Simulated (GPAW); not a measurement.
**PbO2 (Plattnerite): optical spectrum from first principles**

Aim: the dielectric function of PbO2 (Plattnerite), and the optical constants that follow from it.

Program: GPAW 26.7.0. Level of theory: DFT, PBE, plane-wave PAW (GPAW data sets), scalar-relativistic, RPA, optical limit. Results are calculated unless marked as measured.

### Step 1. Starting point

It takes space group P4_2/mnm (No. 136, tetragonal). The conventional cell has a = 4.958 Å, b = 4.958 Å, c = 3.388 Å, α = 90.00°, β = 90.00°, γ = 90.00°. Pb has 6 O at 2.15 to 2.17 Å nearest. Nearest to O lie 3 Pb at 2.15 to 2.17 Å. Farther neighbours and most contacts between anions are not listed.

Coordinates:

```
Pb O
1.0
     4.95770    0.00000    0.00000
     0.00000    4.95770    0.00000
     0.00000    0.00000    3.38790
Pb O
2 4
Direct
  0.50000 0.50000 0.50000
  0.00000 0.00000 0.00000
  0.80720 0.19280 0.50000
  0.69280 0.69280 0.00000
  0.19280 0.80720 0.50000
  0.30720 0.30720 0.00000
```

### Step 2. Bands for the response

The response needs many more empty bands than the density does.

This step: DFT, PBE, plane-wave PAW (GPAW data sets), scalar-relativistic, bands at fixed density (GPAW 26.7.0).

Contents of nscf.py:

```python
from ase.dft.bandgap import bandgap
from gpaw import GPAW, FermiDirac

calc = GPAW('gs.gpw').fixed_density(kpts={'size': (6, 6, 9), 'gamma': True}, nbands=92, convergence={'bands': 86},
                                    occupations=FermiDirac(0.05), txt='nscf.txt')
print('gap (eV)', bandgap(calc, output=None)[0])
print('direct gap (eV)', bandgap(calc, direct=True, output=None)[0])
print('top band over the Fermi level (eV)', min(calc.get_eigenvalues(kpt=k)[85] for k in range(len(calc.get_ibz_k_points()))) - calc.get_fermi_level())
calc.write('full.gpw', mode='all')
```

Launch:

```console
$ OMP_NUM_THREADS=1 python nscf.py
```

Numbers of over 12 decimals in the logs are rounded to 6 here.

What it wrote:

```text
Diagonalizing LCAO Hamiltonian
Converting LCAO to pw mode
convergence criteria:
- Maximum integral of absolute [eigenst]ate change: 4e-08 eV^2 / valence electron
maximum number of iterations: 150

SCF iterations
|iter     |      energy | eigst |  dens |
|iter:   1||             | +3.61 |       |
|iter:   2||             | +2.45 |       |
|iter:   3||             | +1.54 |       |
|iter:   4||             | +0.61 |       |
|iter:   5||             | -0.14 |       |
|iter:   6||             | -0.83 |       |
|iter:   7||             | -1.41 |       |
|iter:   8||             | -2.05 |       |
|iter:   9||             | -2.63 |       |
|iter:  10||             | -3.24 |       |
|iter:  11||             | -3.81 |       |
|iter:  12||             | -4.41 |       |
|iter:  13||             | -4.96 |       |
|iter:  14||             | -5.55 |       |
|iter:  15||             | -6.10 |       |
|iter:  16||             | -6.65 |       |
|iter:  17||             | -7.05 |       |
|iter:  18||             | -7.44c|       |
SCF steps: 18
  __  _  _
 | _ |_)|_||  |
 |__||  | ||/\| - 26.7.0

Versions:
  Python: 3.12.14
  ASE:    3.29.0
  Numpy:  2.5.5
  Scipy:  1.18.1
  Libxc:  7.0.0

Input parameters:
  mode=PW(ecut=500.0),
  convergence={'bands': 86},
  gpts=array([27, 27, 18]),
  kpts=MonkhorstPack(size=(6, 6, 9), gamma=True),
  maxiter=150,
  nbands=92,
  occupations=Occupations(name='fermi-dirac', width=0.05, fixmagmom=False),
  parallel={},
  xc=XC(name='PBE')

--- standard output ---
gap (eV) 0.085954
direct gap (eV) 0.204947
top band over the Fermi level (eV) 41.159206
```

Wall time 6.9 min (1 thread of Arm Neoverse V2, shared host); peak memory 0.41 GiB.

### Step 3. Dielectric function, RPA

Transitions between filled and empty bands, summed over the zone, give the optical response, so mesh, band count and broadening shape it.

The induced potential is part of this response.

This step: DFT, PBE, plane-wave PAW (GPAW data sets), scalar-relativistic, RPA, optical limit (GPAW 26.7.0).

Contents of df.py:

```python
from gpaw.response.df import DielectricFunction

df = DielectricFunction('full.gpw', frequencies={'type': 'nonlinear', 'domega0': 0.03, 'omega2': 8},
                        ecut=50,
                        eta=0.15,
                        nbands=86,
                        rate=0.05,
                        txt='df.txt')
for direction in ['x', 'z']:
    df.get_dielectric_function(xc='RPA', direction=direction, filename=f'df_{direction}.csv')
```

Launch:

```console
$ OMP_NUM_THREADS=1 python df.py
```

What it wrote:

```text
Using integrator: PointIntegrator
NonLinearFrequencyDescriptor(from 0.000 to 62.602 eV, 493 points)
Nonperiodic BCs:  [False False False]
Using integrator: PointIntegrator
NonLinearFrequencyDescriptor(from 0.000 to 62.602 eV, 493 points)
Nonperiodic BCs:  [False False False]
Using integrator: PointIntegrator

Calculating chi0 body with:
    Ground state adapter containing:
    Number of spins: 1
    Number of kpoints: 324
    Number of irreducible kpoints: 65
    Number of completely occupied states: 22
    Number of partially occupied states: 27

    Linear response parametrization:
    q_c: [0.0, 0.0, 0.0]
    Number of frequency points: 493
    Planewave cutoff: 50.0
    Number of bands: 86
    Number of planewaves: 67
    Broadening (eta): 0.15

Integrating chi0 body.

Symmetries of q_c:
    Direct symmetries (Uq -> q): 8
    Indirect symmetries (TUq -> q): 0
In total 8 allowed symmetries.

65 groups of equivalent kpoints. 79.938272% reduction.

Integral kind: spectral function

Calculating chi0 optical extensions with:
    Ground state adapter containing:
    Number of spins: 1
    Number of kpoints: 324
    Number of irreducible kpoints: 65
    Number of completely occupied states: 22
    Number of partially occupied states: 27

    Linear response parametrization:
    Number of frequency points: 493
    Planewave cutoff: 50.0
    Number of bands: 86
    Number of planewaves: 67
    Broadening (eta): 0.15
Integrating chi0 head and wings.

Symmetries of q_c:
    Direct symmetries (Uq -> q): 8
    Indirect symmetries (TUq -> q): 0
In total 8 allowed symmetries.

65 groups of equivalent kpoints. 79.938272% reduction.

Integral kind: spectral function wings

Calculating drude chi0 with:
    Number of frequency points:493
    Plasma frequency decay rate: 0.05 eV

    Ground state adapter containing:
    Number of spins: 1
    Number of kpoints: 324
    Number of irreducible kpoints: 65
    Number of completely occupied states: 22
    Number of partially occupied states: 27

Symmetries of q_c:
    Direct symmetries (Uq -> q): 8
    Indirect symmetries (TUq -> q): 0
In total 8 allowed symmetries.

65 groups of equivalent kpoints. 79.938272% reduction.

Integral kind: intraband
Plasma frequency:
[[1.33-0.j   0.  +0.02j 0.  +0.j  ]
 [0.  +0.02j 1.33-0.j   0.  +0.j  ]
 [0.  +0.j   0.  +0.j   0.94+0.j  ]]
```

Wall time 63 s (1 thread); peak memory 0.35 GiB.

The Im ε has structure finer than the step of the table below, so its rows give means over 0.5 eV, whole bins alone (the curve runs from 0.305 to 14.0 eV). Peaks (eV: height): E ∥ x 0.75: 4.88, 1.21: 4.27, 2.28: 3.23, 4.29: 6.09, 8.15: 4.05, 13.69: 2.56; E ∥ z 0.75: 2.36, 2.02: 5.04, 3.59: 4.81, 4.84: 4.92, 7.44: 8.58, 12.18: 2.73.

Sum at mesh points, not converged in k. Table of Im ε by photon energy; means over each step:

```
photon energy (eV)  E ∥ x  E ∥ z
               1.0   3.67   1.76
               1.5   2.82   2.78
               2.0   2.52   3.87
               2.5   2.64   2.99
               3.0   2.27   3.51
               3.5   3.48   4.03
               4.0   5.02   4.21
               4.5   5.53   4.60
               5.0   4.11   4.45
               5.5   2.86   4.31
               6.0   2.69   3.96
               6.5   2.80   4.63
               7.0   2.79   6.38
               7.5   3.45   8.18
               8.0   3.77   5.95
               8.5   3.48   4.19
               9.0   2.71   3.42
               9.5   2.08   2.19
              10.0   2.24   1.93
              10.5   2.01   1.73
              11.0   1.96   1.79
              11.5   1.75   2.08
              12.0   1.79   2.50
              12.5   1.94   2.21
              13.0   2.34   1.70
              13.5   2.43   1.52
```

Values under 1 per cm are given as 1; sum at mesh points, not converged in k. Absorption coefficient against photon energy:

```csv
photon energy (eV),E ∥ x (1/cm),E ∥ z (1/cm)
0.5,54630,15363
1.0,64090,24623
1.5,86802,68480
2.0,1.0e5,1.8e5
2.5,1.7e5,1.5e5
3.0,1.4e5,2.1e5
3.5,2.5e5,2.8e5
4.0,4.0e5,3.7e5
4.5,6.2e5,4.4e5
5.0,6.4e5,5.3e5
5.5,4.7e5,5.4e5
6.0,4.5e5,4.7e5
6.5,5.3e5,6.6e5
7.0,5.4e5,8.4e5
7.5,7.1e5,1.5e6
8.0,8.3e5,1.5e6
8.5,1.0e6,1.4e6
9.0,1.0e6,1.5e6
9.5,7.6e5,1.1e6
10.0,9.0e5,1.1e6
10.5,8.6e5,9.2e5
11.0,8.8e5,8.6e5
11.5,8.0e5,1.0e6
12.0,8.5e5,1.2e6
12.5,8.7e5,1.4e6
13.0,1.1e6,1.2e6
13.5,1.2e6,1.1e6
```

The reflectivity at normal incidence has structure finer than the step of the table below, so its rows give means over 0.5 eV, whole bins alone (the curve runs from 0.305 to 14.0 eV). Peaks (eV: height): E ∥ x 0.75: 23.6, 1.18: 22.2, 2.21: 19.8, 4.33: 27.2, 8.27: 22.3, 9.96: 14.9; E ∥ z 1.99: 26.3, 3.55: 24.7, 7.91: 41.0, 9.09: 40.2, 12.42: 24.1.

Sum at mesh points, not converged in k. Reflectivity at normal incidence against photon energy; means over each step:

| photon energy (eV) | E ∥ x (%) | E ∥ z (%) |
| --- | --- | --- |
| 1.0 | 20.4 | 21.7 |
| 1.5 | 17.4 | 23.7 |
| 2.0 | 18.2 | 23.5 |
| 2.5 | 17.0 | 20.9 |
| 3.0 | 18.4 | 22.0 |
| 3.5 | 21.5 | 23.0 |
| 4.0 | 24.7 | 22.2 |
| 4.5 | 26.0 | 23.1 |
| 5.0 | 22.1 | 21.9 |
| 5.5 | 15.2 | 21.4 |
| 6.0 | 14.2 | 20.4 |
| 6.5 | 14.7 | 22.6 |
| 7.0 | 14.7 | 28.0 |
| 7.5 | 17.8 | 36.3 |
| 8.0 | 20.0 | 38.9 |
| 8.5 | 21.4 | 35.0 |
| 9.0 | 19.5 | 37.1 |
| 9.5 | 13.0 | 28.7 |
| 10.0 | 13.9 | 22.3 |
| 10.5 | 12.4 | 15.9 |
| 11.0 | 11.9 | 12.3 |
| 11.5 | 10.0 | 13.6 |
| 12.0 | 9.85 | 16.8 |
| 12.5 | 10.3 | 22.1 |
| 13.0 | 13.5 | 17.8 |
| 13.5 | 15.2 | 13.7 |

The loss function −Im 1/ε at q → 0 has structure finer than the step of the table below, so its rows give means over 0.5 eV, whole bins alone (the curve runs from 0.305 to 14.0 eV). Peaks (eV: height): E ∥ x 0.46: 0.262, 1.35: 0.130, 5.22: 0.272, 9.28: 0.442, 11.40: 0.437; E ∥ z 0.34: 0.323, 10.52: 0.577, 13.43: 0.648.

Sum at mesh points, not converged in k. Table of loss function −Im 1/ε at q → 0 by energy loss; means over each step:

```csv
energy loss (eV),E ∥ x,E ∥ z
1.0,0.104,0.0327
1.5,0.103,0.0426
2.0,0.0756,0.0698
2.5,0.0976,0.0661
3.0,0.0639,0.0726
3.5,0.0760,0.0791
4.0,0.0936,0.0978
4.5,0.148,0.104
5.0,0.220,0.129
5.5,0.243,0.133
6.0,0.217,0.124
6.5,0.214,0.121
7.0,0.195,0.0989
7.5,0.189,0.118
8.0,0.216,0.164
8.5,0.274,0.226
9.0,0.365,0.254
9.5,0.400,0.420
10.0,0.382,0.512
10.5,0.409,0.565
11.0,0.411,0.488
11.5,0.418,0.421
12.0,0.389,0.370
12.5,0.332,0.461
13.0,0.336,0.589
13.5,0.360,0.629
```

The Im ε, E ∥ x has structure finer than the step of the table below, so its rows give means over 0.5 eV, whole bins alone (the curve runs from 0.305 to 14.0 eV). Peaks (eV: height): without local fields 0.75: 5.00, 1.21: 4.32, 2.28: 3.21, 4.29: 6.42, 7.73: 3.71, 8.21: 3.88, 13.69: 3.04; with local fields 0.75: 4.88, 1.21: 4.27, 2.28: 3.23, 4.29: 6.09, 8.15: 4.05, 13.69: 2.56.

Sum at mesh points, not converged in k. Im ε, E ∥ x against photon energy; means over each step:

| photon energy (eV) | without local fields | with local fields |
| --- | --- | --- |
| 1.0 | 3.75 | 3.67 |
| 1.5 | 2.88 | 2.82 |
| 2.0 | 2.59 | 2.52 |
| 2.5 | 2.64 | 2.64 |
| 3.0 | 2.29 | 2.27 |
| 3.5 | 3.55 | 3.48 |
| 4.0 | 5.32 | 5.02 |
| 4.5 | 5.76 | 5.53 |
| 5.0 | 4.10 | 4.11 |
| 5.5 | 2.91 | 2.86 |
| 6.0 | 2.71 | 2.69 |
| 6.5 | 2.80 | 2.80 |
| 7.0 | 2.83 | 2.79 |
| 7.5 | 3.39 | 3.45 |
| 8.0 | 3.50 | 3.77 |
| 8.5 | 3.46 | 3.48 |
| 9.0 | 2.78 | 2.71 |
| 9.5 | 2.15 | 2.08 |
| 10.0 | 2.37 | 2.24 |
| 10.5 | 2.16 | 2.01 |
| 11.0 | 2.11 | 1.96 |
| 11.5 | 1.88 | 1.75 |
| 12.0 | 2.01 | 1.79 |
| 12.5 | 2.37 | 1.94 |
| 13.0 | 2.90 | 2.34 |
| 13.5 | 2.92 | 2.43 |

Optical constants at common wavelengths, from n + ik = √ε:

| wavelength (nm) | n x | k x | R (%) x | 1/α x | n z | k z | R (%) z | 1/α z |
| --- | --- | --- | --- | --- | --- | --- | --- | --- |
| 800 | 2.22 | 0.571 | 17.0 | 111 nm | 2.85 | 0.499 | 24.3 | 128 nm |
| 633 | 2.33 | 0.498 | 17.8 | 101 nm | 2.84 | 0.802 | 26.2 | 63 nm |
| 532 | 2.29 | 0.698 | 19.1 | 61 nm | 2.47 | 0.565 | 20.1 | 75 nm |
| 450 | 2.23 | 0.389 | 15.7 | 92 nm | 2.55 | 0.636 | 21.5 | 56 nm |
| 365 | 2.52 | 0.628 | 21.1 | 46 nm | 2.60 | 0.664 | 22.3 | 44 nm |
| 308 | 2.54 | 1.016 | 25.1 | 24 nm | 2.34 | 0.903 | 21.8 | 27 nm |
| 248 | 1.71 | 1.269 | 23.6 | 16 nm | 2.14 | 1.038 | 21.7 | 19 nm |

In reflection the computed colour is grey: x = 0.325, y = 0.334, luminous reflectivity 20 %.

### Step 4. Results

**Reading.** At this level (PBE, RPA) PbO2 is a semimetal or has a tiny gap, with few carriers whose number hangs on mesh and smearing,. The mesh is too coarse to trust the carriers' weight, the reflectivity or the colour to better than tens of per cent. In reflection the computed colour is grey: x = 0.325, y = 0.334, luminous reflectivity 20 %. The carriers' damping of 0.05 eV is typed, not computed; it shapes the response at the lowest energies. Spin-orbit coupling is left out although heavy atoms are present. The gap is so small that the smearing puts carriers across it; at a true gap they would be absent, and excitons are missing too. In this version of GPAW the matrix elements of the optical limit are incomplete, which can lower ε − 1 by up to a tenth where first-row anions or d states rule, and shift it by more in d metals. GPAW's carrier term has the form −ωp²/(ω + i·rate)², which damps like twice the rate and fails at low energy, so the curves leave the lowest energies out. The sum runs over mesh points 0.21 Å⁻¹ apart with no interpolation, so peaks are partly noise of the mesh, and the Drude plasma energy, a sum over the Fermi surface, isn't converged.

[Machine, clock and banner lines and Python warnings are left out of the logs.]

[Logs are printed without paths, hosts, clocks, repeated set-up lines and the standing remarks that a program may print on its own settings, such as how far it seeks lower states.]

[Hosts, paths, dates, database ids (printed as entryN), source tags and the programs' standing remarks are cut or masked in the printed files.]
